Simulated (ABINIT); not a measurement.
# In2O3 (R-3c): changed settings of a GW run in ABINIT

A base run on In2O3 (R-3c), then changed inputs.

Calculated with ABINIT 10.8.3; LDA and many-body steps on it, plane waves.

**1. The structure**

It takes space group R-3c (No. 167, trigonal). Conventional cell: a = 5.487 Å, b = 5.487 Å, c = 14.510 Å, α = 90.00°, β = 90.00°, γ = 120.00°. Nearest to In lie 6 O at 2.12 to 2.26 Å. O has 4 In at 2.12 to 2.26 Å nearest. Farther neighbours and most contacts between anions are not listed.

The cell and positions come from the Crystallography Open Database and are kept as given unless a step says otherwise. This is not the form that In2O3 usually takes at ambient conditions.

**2. Screening, 2×2×2 mesh, 114 bands, screening to 87.1 eV**

This step: ABINIT 10.8.3; RPA screening on LDA, plane waves, norm-conserving pseudopotentials.

The RPA dielectric matrix is built and inverted for each q.

run.abi

```
acell 3*1.0 Angstrom
rprim 
  2.743499999981 1.583960463511 4.836666666700
  -2.743499999981 1.583960463511 4.836666666700
  0.000000000000 -3.167920927022 4.836666666700
ntypat 2
znucl 49 8
natom 10
typat 1 1 1 1 2 2 2 2 2 2
xred 
  0.357310000000 0.357310000000 0.357310000000
  0.142690000000 0.142690000000 0.142690000000
  0.642690000000 0.642690000000 0.642690000000
  0.857310000000 0.857310000000 0.857310000000
  0.548000000000 0.952000000000 0.250000000000
  0.250000000000 0.548000000000 0.952000000000
  0.952000000000 0.250000000000 0.548000000000
  0.452000000000 0.048000000000 0.750000000000
  0.750000000000 0.452000000000 0.048000000000
  0.048000000000 0.750000000000 0.452000000000
pp_dirpath "pseudos"
pseudos "In.upf, O.upf"
ecut 36
ngkpt 2 2 2
nshiftk 1
shiftk 0 0 0
kptopt 1
chksymbreak 0
istwfk *1
occopt 1
irdwfk 1
optdriver 3
nband 114
ecuteps 3.2
inclvkb 2
awtr 1
symchi 1
indata_prefix "in"
outdata_prefix "out"
tmpdata_prefix "tmp"
```

Started as:

```bash
$ OMP_NUM_THREADS=1 mpirun -n 4 abinit run.abi > log
```

The log of the run:

```text
.Version 10.8.3 of ABINIT. v10.8.2 released Aug 2026.

 Symmetries : space group R-3 c (#167); Bravais hR (rhombohedral)
[... echo of the input left out ...]
== DATASET  1 ==================================================================
-   mpi_nproc: 4, omp_nthreads: 1 (-1 if OMP is not activated)

--- !DatasetInfo
iteration_state: {dtset: 1, }
dimensions: {natom: 10, nkpt: 4, mband: 114, nsppol: 1, nspinor: 1, nspden: 1, mpw: 8820, }
cutoff_energies: {ecut:  36.0, pawecutdg:  -1.0, }
electrons: {nelect:   8.80000000E+01, charge:   0.00000000E+00, occopt:   1.00000000E+00, tsmear:   1.00000000E-02, }

 SCREENING: Calculation of the susceptibility and dielectric matrices

 Based on a program developped by R.W. Godby, V. Olevano, G. Onida, and L. Reining.
 Incorporated in ABINIT by V. Olevano, G.-M. Rignanese, and M. Torrent.
.Using double precision arithmetic ; gwpc =  8

[... cell and pseudopotentials left out ...]
--------------------------------------------------------------------------------

 ==== K-mesh for the wavefunctions ====
 Number of points in the irreducible wedge :     4
[... list of points left out ...]
 Together with 12 symmetry operations and time-reversal symmetry
 yields     8 points in the full Brillouin Zone.

 ==== Q-mesh for the screening function ====
 Number of points in the irreducible wedge :     4
[... list of points left out ...]
 Together with 12 symmetry operations and time-reversal symmetry
 yields     8 points in the full Brillouin Zone.

 setmesh: FFT mesh size selected  =    40x   40x   40
          total number of points  =        64000

 vcoul_init : cutoff-mode = AUXILIARY_FUNCTION
 q-points for optical limit:   1
     1)      0.000010    0.000020    0.000030

- screening: taking advantage of time-reversal symmetry
- Maximum band index for partially occupied states nbvw = 44
- Remaining bands to be divided among processors   nbcw = 70
- Number of bands treated by each node ~17

 Number of electrons calculated from density =   88.0000; Expected =   88.0000
 average of density, n =  0.103404
 r_s =    1.3217
 omega_plasma =   31.0188 [eV]

 calculating chi0 at frequencies [eV] :
  1    0.000000E+00    0.000000E+00
  2    0.000000E+00    3.101882E+01

--------------------------------------------------------------------------------
  q-point number  1        q = ( 0.000000, 0.000000, 0.000000) [r.l.u.]
--------------------------------------------------------------------------------
[... chi0 elements left out ...]
 For q-point:  0.000010 0.000020 0.000030
  dielectric constant =   8.0193
  dielectric constant without local fields =   8.3114

  Average fulfillment of the sum rule on Im[epsilon] for q-point    1 :     35.40  [%]
[... wings left out ...]
  q-point number  2        q = ( 0.500000, 0.000000, 0.000000) [r.l.u.]
--------------------------------------------------------------------------------
[... chi0 elements left out ...]
  Average fulfillment of the sum rule on Im[epsilon] for q-point    2 :     42.72  [%]

 [... 2 further q-points ...]
```

Wall time 46 s (4 MPI ranks of Intel Xeon Platinum 8559C (Emerald Rapids), shared host); peak memory 1.8 GiB; 3.1 min of CPU time.

This step gave:

- ε∞ with local fields, on this mesh, along the program's q direction: 8.019
- the same without local fields: 8.311
- plasma frequency: 31.02 eV
- plane waves in the screening matrix: 235

Local fields lower ε∞ by 4 %. On a Γ-centred mesh this coarse the value itself is usually too large, while a short band sum pulls it down.

**3. Base**

The self-energy is evaluated for the states that the input lists, and the levels follow from it, in one-shot runs by the linearised quasiparticle equation.

This step: G0W0 on LDA, plane waves, norm-conserving pseudopotentials.

run.abi: that of step 2 with these lines changed.

```diff
@@ -31,8 +31,17 @@
 irdwfk 1
-optdriver 3
+optdriver 4
 nband 114
+gwcalctyp 0
+ecutsigx 36
+symsigma 1
+nkptgw 2
+kptgw 
+  0.5000000000 0.5000000000 0.0000000000
+  0.0000000000 0.0000000000 0.0000000000
+bdgw 
+  43 46
+  43 46
 ecuteps 3.2
-inclvkb 2
-awtr 1
-symchi 1
+irdscr 1
+ppmodel 1
 indata_prefix "in"
```

The log of the run:

```text
.Version 10.8.3 of ABINIT. v10.8.2 released Aug 2026.

 Symmetries : space group R-3 c (#167); Bravais hR (rhombohedral)
[... echo of the input left out ...]
== DATASET  1 ==================================================================
-   mpi_nproc: 4, omp_nthreads: 1 (-1 if OMP is not activated)

--- !DatasetInfo
iteration_state: {dtset: 1, }
dimensions: {natom: 10, nkpt: 4, mband: 114, nsppol: 1, nspinor: 1, nspden: 1, mpw: 8820, }
cutoff_energies: {ecut:  36.0, pawecutdg:  -1.0, }
electrons: {nelect:   8.80000000E+01, charge:   0.00000000E+00, occopt:   1.00000000E+00, tsmear:   1.00000000E-02, }

 SIGMA: Calculation of the GW corrections

 Based on a program developped by R.W. Godby, V. Olevano, G. Onida, and L. Reining.
 Incorporated in ABINIT by V. Olevano, G.-M. Rignanese, and M. Torrent.
.Using double precision arithmetic ; gwpc =  8

[... cell and pseudopotentials left out ...]
--------------------------------------------------------------------------------

 ==== K-mesh for the wavefunctions ====
 Number of points in the irreducible wedge :     4
[... list of points left out ...]
 Together with 12 symmetry operations and time-reversal symmetry
 yields     8 points in the full Brillouin Zone.

 ==== Q-mesh for screening function ====
 Number of points in the irreducible wedge :     4
[... list of points left out ...]
 Together with 12 symmetry operations and time-reversal symmetry
 yields     8 points in the full Brillouin Zone.

 vcoul_init : cutoff-mode = AUXILIARY_FUNCTION
 q-points for optical limit:   1
     1)      0.000010    0.000020    0.000030
 setmesh: FFT mesh size selected  =    60x   60x   60
          total number of points  =       216000

 Number of electrons calculated from density =   88.0000; Expected =   88.0000
 average of density, n =  0.103404
 r_s =    1.3217
 omega_plasma =   31.0188 [eV]

 === KS Band Gaps ===
  >>>> For spin  1
   Minimum direct gap =   1.2457 [eV], located at k-point      :   0.0000  0.0000  0.0000
   Fundamental gap    =   1.2325 [eV], Top of valence bands at :   0.5000  0.5000  0.0000
                                       Bottom of conduction at :   0.0000  0.0000  0.0000
 SIGMA fundamental parameters:
 PLASMON POLE MODEL  1
 number of plane-waves for SigmaX                 8773
 number of plane-waves for SigmaC and W            235
 number of plane-waves for wavefunctions          8773
 number of bands                                   114
 number of independent spin polarizations            1
 number of spinorial components                      1
 number of k-points in IBZ                           4
 number of q-points in IBZ                           4
 number of symmetry operations                      12
 number of k-points in BZ                            8
 number of q-points in BZ                            8
 number of frequencies for dSigma/dE                 9
 frequency step for dSigma/dE [eV]                0.25
 number of omega for Sigma on real axis              0
 max omega for Sigma on real axis  [eV]           0.00
 zcut for avoiding poles [eV]                     0.10

 EPSILON^-1 parameters (SCR file):
 dimension of the eps^-1 matrix on file            235
 dimension of the eps^-1 matrix used               235
 number of plane-waves for wavefunctions          8773
 number of bands                                   114
 number of q-points in IBZ                           4
 number of frequencies                               2
 number of real frequencies                          1
 number of imag frequencies                          1

 matrix elements of self-energy operator (all in [eV])

 Perturbative Calculation

--- !SelfEnergy_ee
iteration_state: {dtset: 1, }
kpoint     : [   0.500,    0.500,    0.000, ]
spin       : 1
KS_gap     :    5.124
QP_gap     :    6.339
Delta_QP_KS:    1.215
data: !SigmaeeData |
     Band     E0 <VxcDFT>   SigX SigC(E0)      Z dSigC/dE  Sig(E)    E-E0       E
       43   4.318 -20.181 -24.384   4.926   0.783  -0.277 -19.615   0.566   4.884
       44   4.367 -20.067 -24.485   5.035   0.781  -0.280 -19.585   0.482   4.849
       45   9.491 -16.769 -11.956  -2.741   0.819  -0.221 -15.072   1.697  11.188
       46   9.800 -16.824 -12.016  -2.682   0.815  -0.228 -15.092   1.732  11.532

--- !SelfEnergy_ee
iteration_state: {dtset: 1, }
kpoint     : [   0.000,    0.000,    0.000, ]
spin       : 1
KS_gap     :    1.246
QP_gap     :    1.702
Delta_QP_KS:    0.457
data: !SigmaeeData |
     Band     E0 <VxcDFT>   SigX SigC(E0)      Z dSigC/dE  Sig(E)    E-E0       E
       43   4.354 -20.387 -24.369   4.838   0.785  -0.274 -19.715   0.672   5.026
       44   4.354 -20.387 -24.369   4.838   0.785  -0.274 -19.715   0.672   5.026
       45   5.600 -14.401 -10.335  -2.716   0.835  -0.198 -13.273   1.128   6.728
       46   9.833 -13.060  -8.065  -3.272   0.836  -0.196 -11.619   1.441  11.274

== END DATASET(S) ==============================================================
================================================================================

 -outvars: echo values of variables after computation  --------
           etotal      0.0000000000E+00
            nband         114
             nkpt           4
          spgroup         167
 [... the other variables as echoed above ...]

 Calculation completed.
```

It took 7.2 s on 4 MPI ranks; peak memory 1.3 GiB; 28 s of CPU time.

This step gave:

```
G0W0 gap on the points computed              : 1.702 eV
starting gap on the mesh                     : 1.233 eV
k of the valence top                         : 0, 0, 0
k of the conduction bottom                   : 0, 0, 0
Z at the valence top                         : 0.785
Z at the conduction bottom                   : 0.835
least direct G0W0 gap on the computed points : 1.702 eV
```

The gap on the mesh goes from 1.23 eV to 1.70 eV, a correction of +0.47 eV.

**4. Scissors in G**

run.abi: that of step 3 with these lines changed.

```diff
@@ -46,2 +46,3 @@
 ppmodel 1
+mbpt_sciss 0.5 eV
 indata_prefix "in"
```

The log of the run:

```text
.Version 10.8.3 of ABINIT. v10.8.2 released Aug 2026.

 Symmetries : space group R-3 c (#167); Bravais hR (rhombohedral)
[... echo of the input left out ...]
== DATASET  1 ==================================================================
-   mpi_nproc: 4, omp_nthreads: 1 (-1 if OMP is not activated)

--- !DatasetInfo
iteration_state: {dtset: 1, }
dimensions: {natom: 10, nkpt: 4, mband: 114, nsppol: 1, nspinor: 1, nspden: 1, mpw: 8820, }
cutoff_energies: {ecut:  36.0, pawecutdg:  -1.0, }
electrons: {nelect:   8.80000000E+01, charge:   0.00000000E+00, occopt:   1.00000000E+00, tsmear:   1.00000000E-02, }

 SIGMA: Calculation of the GW corrections

 Based on a program developped by R.W. Godby, V. Olevano, G. Onida, and L. Reining.
 Incorporated in ABINIT by V. Olevano, G.-M. Rignanese, and M. Torrent.
.Using double precision arithmetic ; gwpc =  8

[... cell and pseudopotentials left out ...]
--------------------------------------------------------------------------------

 ==== K-mesh for the wavefunctions ====
 Number of points in the irreducible wedge :     4
[... list of points left out ...]
 Together with 12 symmetry operations and time-reversal symmetry
 yields     8 points in the full Brillouin Zone.

 ==== Q-mesh for screening function ====
 Number of points in the irreducible wedge :     4
[... list of points left out ...]
 Together with 12 symmetry operations and time-reversal symmetry
 yields     8 points in the full Brillouin Zone.

 vcoul_init : cutoff-mode = AUXILIARY_FUNCTION
 q-points for optical limit:   1
     1)      0.000010    0.000020    0.000030
 setmesh: FFT mesh size selected  =    60x   60x   60
          total number of points  =       216000

 Number of electrons calculated from density =   88.0000; Expected =   88.0000
[...]
max omega for Sigma on real axis  [eV]           0.00
 zcut for avoiding poles [eV]                     0.10
 scissor energy [eV]                              0.50

 EPSILON^-1 parameters (SCR file):
 dimension of the eps^-1 matrix on file            235
 dimension of the eps^-1 matrix used               235
 number of plane-waves for wavefunctions          8773
 number of bands                                   114
 number of q-points in IBZ                           4
 number of frequencies                               2
 number of real frequencies                          1
 number of imag frequencies                          1

 matrix elements of self-energy operator (all in [eV])

 Perturbative Calculation

--- !SelfEnergy_ee
iteration_state: {dtset: 1, }
kpoint     : [   0.500,    0.500,    0.000, ]
spin       : 1
KS_gap     :    5.124
QP_gap     :    6.396
Delta_QP_KS:    1.273
data: !SigmaeeData |
     Band     E0 <VxcDFT>   SigX SigC(E0)      Z dSigC/dE  Sig(E)    E-E0       E
       43   4.318 -20.181 -24.384   4.944   0.784  -0.276 -19.600   0.581   4.898
       44   4.367 -20.067 -24.485   5.052   0.782  -0.279 -19.571   0.496   4.863
       45   9.491 -16.769 -11.956  -2.767   0.820  -0.219 -15.001   1.769  11.259
[...]
--- !SelfEnergy_ee
iteration_state: {dtset: 1, }
kpoint     : [   0.000,    0.000,    0.000, ]
spin       : 1
KS_gap     :    1.246
QP_gap     :    1.752
Delta_QP_KS:    0.507
data: !SigmaeeData |
     Band     E0 <VxcDFT>   SigX SigC(E0)      Z dSigC/dE  Sig(E)    E-E0       E
[...]
45   5.600 -14.401 -10.335  -2.738   0.836  -0.196 -13.209   1.193   6.792
       46   9.833 -13.060  -8.065  -3.287   0.837  -0.195 -11.549   1.511  11.344

== END DATASET(S) ==============================================================
================================================================================

 -outvars: echo values of variables after computation  --------
           etotal      0.0000000000E+00
            nband         114
             nkpt           4
          spgroup         167
 [... the other variables as echoed above ...]

 Calculation completed.
```

Run time: 7.2 s. Hardware: 4 MPI ranks; peak memory 1.3 GiB; 28 s of CPU time.

This step gave:

- G0W0 gap on the points computed: 1.752 eV
- starting gap on the mesh: 1.233 eV
- k of the valence top: 0, 0, 0
- k of the conduction bottom: 0, 0, 0
- Z at the valence top: 0.786
- Z at the conduction bottom: 0.836
- least direct G0W0 gap on the computed points: 1.752 eV

**5. Smaller part of the screening matrix**

run.abi: that of step 4 with these lines changed.

```diff
@@ -43,6 +43,5 @@
   43 46
-ecuteps 3.2
+ecuteps 0.8
 irdscr 1
 ppmodel 1
-mbpt_sciss 0.5 eV
 indata_prefix "in"
```

The log of the run:

```text
.Version 10.8.3 of ABINIT. v10.8.2 released Aug 2026.

 Symmetries : space group R-3 c (#167); Bravais hR (rhombohedral)
[... echo of the input left out ...]
== DATASET  1 ==================================================================
-   mpi_nproc: 4, omp_nthreads: 1 (-1 if OMP is not activated)

--- !DatasetInfo
iteration_state: {dtset: 1, }
dimensions: {natom: 10, nkpt: 4, mband: 114, nsppol: 1, nspinor: 1, nspden: 1, mpw: 8820, }
cutoff_energies: {ecut:  36.0, pawecutdg:  -1.0, }
electrons: {nelect:   8.80000000E+01, charge:   0.00000000E+00, occopt:   1.00000000E+00, tsmear:   1.00000000E-02, }

 SIGMA: Calculation of the GW corrections

 Based on a program developped by R.W. Godby, V. Olevano, G. Onida, and L. Reining.
 Incorporated in ABINIT by V. Olevano, G.-M. Rignanese, and M. Torrent.
.Using double precision arithmetic ; gwpc =  8

[... cell and pseudopotentials left out ...]
--------------------------------------------------------------------------------

 ==== K-mesh for the wavefunctions ====
 Number of points in the irreducible wedge :     4
[... list of points left out ...]
 Together with 12 symmetry operations and time-reversal symmetry
 yields     8 points in the full Brillouin Zone.

 ==== Q-mesh for screening function ====
 Number of points in the irreducible wedge :     4
[... list of points left out ...]
 Together with 12 symmetry operations and time-reversal symmetry
 yields     8 points in the full Brillouin Zone.

 vcoul_init : cutoff-mode = AUXILIARY_FUNCTION
 q-points for optical limit:   1
     1)      0.000010    0.000020    0.000030
 setmesh: FFT mesh size selected  =    60x   60x   60
          total number of points  =       216000

 Number of electrons calculated from density =   88.0000; Expected =   88.0000
[...]
number of omega for Sigma on real axis              0
 max omega for Sigma on real axis  [eV]           0.00
 zcut for avoiding poles [eV]                     0.10

 EPSILON^-1 parameters (SCR file):
 dimension of the eps^-1 matrix on file            235
 dimension of the eps^-1 matrix used                27
 number of plane-waves for wavefunctions          8773
 number of bands                                   114
 number of q-points in IBZ                           4
 number of frequencies                               2
 number of real frequencies                          1
 number of imag frequencies                          1

 matrix elements of self-energy operator (all in [eV])

 Perturbative Calculation

--- !SelfEnergy_ee
iteration_state: {dtset: 1, }
kpoint     : [   0.500,    0.500,    0.000, ]
spin       : 1
KS_gap     :    5.124
QP_gap     :    7.208
Delta_QP_KS:    2.084
data: !SigmaeeData |
     Band     E0 <VxcDFT>   SigX SigC(E0)      Z dSigC/dE  Sig(E)    E-E0       E
       43   4.318 -20.181 -24.384   3.678   0.841  -0.189 -20.622  -0.441   3.877
       44   4.367 -20.067 -24.485   3.744   0.840  -0.191 -20.633  -0.566   3.801
       45   9.491 -16.769 -11.956  -3.029   0.851  -0.176 -15.251   1.518  11.009
[...]
--- !SelfEnergy_ee
iteration_state: {dtset: 1, }
kpoint     : [   0.000,    0.000,    0.000, ]
spin       : 1
KS_gap     :    1.246
QP_gap     :    2.471
Delta_QP_KS:    1.226
data: !SigmaeeData |
     Band     E0 <VxcDFT>   SigX SigC(E0)      Z dSigC/dE  Sig(E)    E-E0       E
[...]
45   5.600 -14.401 -10.335  -2.980   0.856  -0.168 -13.470   0.931   6.531
       46   9.833 -13.060  -8.065  -3.363   0.854  -0.170 -11.665   1.395  11.228

== END DATASET(S) ==============================================================
================================================================================

 -outvars: echo values of variables after computation  --------
           etotal      0.0000000000E+00
            nband         114
             nkpt           4
          spgroup         167
 [... the other variables as echoed above ...]

 Calculation completed.
```

Wall time 4.6 s (4 MPI ranks); peak memory 1.2 GiB.

This step gave:

* G0W0 gap on the points computed: 2.472 eV
* starting gap on the mesh: 1.233 eV
* k of the valence top: 0, 0, 0
* k of the conduction bottom: 0, 0, 0
* Z at the valence top: 0.842
* Z at the conduction bottom: 0.856
* least direct G0W0 gap on the computed points: 2.472 eV

(Part 1 of 2 ends here.)

[Paths, hosts, dates, memory and timing lines, banners, echoed tables and standing remarks are left out of the program output.]

[Logs are printed without paths, hosts, clocks, repeated set-up lines and the standing remarks that a program may print on its own settings, such as how far it seeks lower states.]

[Runs of the session that timed out or met a known fault of the program may be left out.]

[Hosts, paths, dates, database ids (printed as entryN), source tags and the programs' standing remarks are cut or masked in the printed files.]

[G0W0 gaps are taken among the corrected bands and points alone; a level outside them can change the order at an edge.]

[Where the unnamed code stands beside ABINIT at settings called matched, ABINIT's density can come from a denser mesh and the files from another edition; pairs whose starting gaps differed by over 0.03 eV were left out, so agreement reads better than it is.]
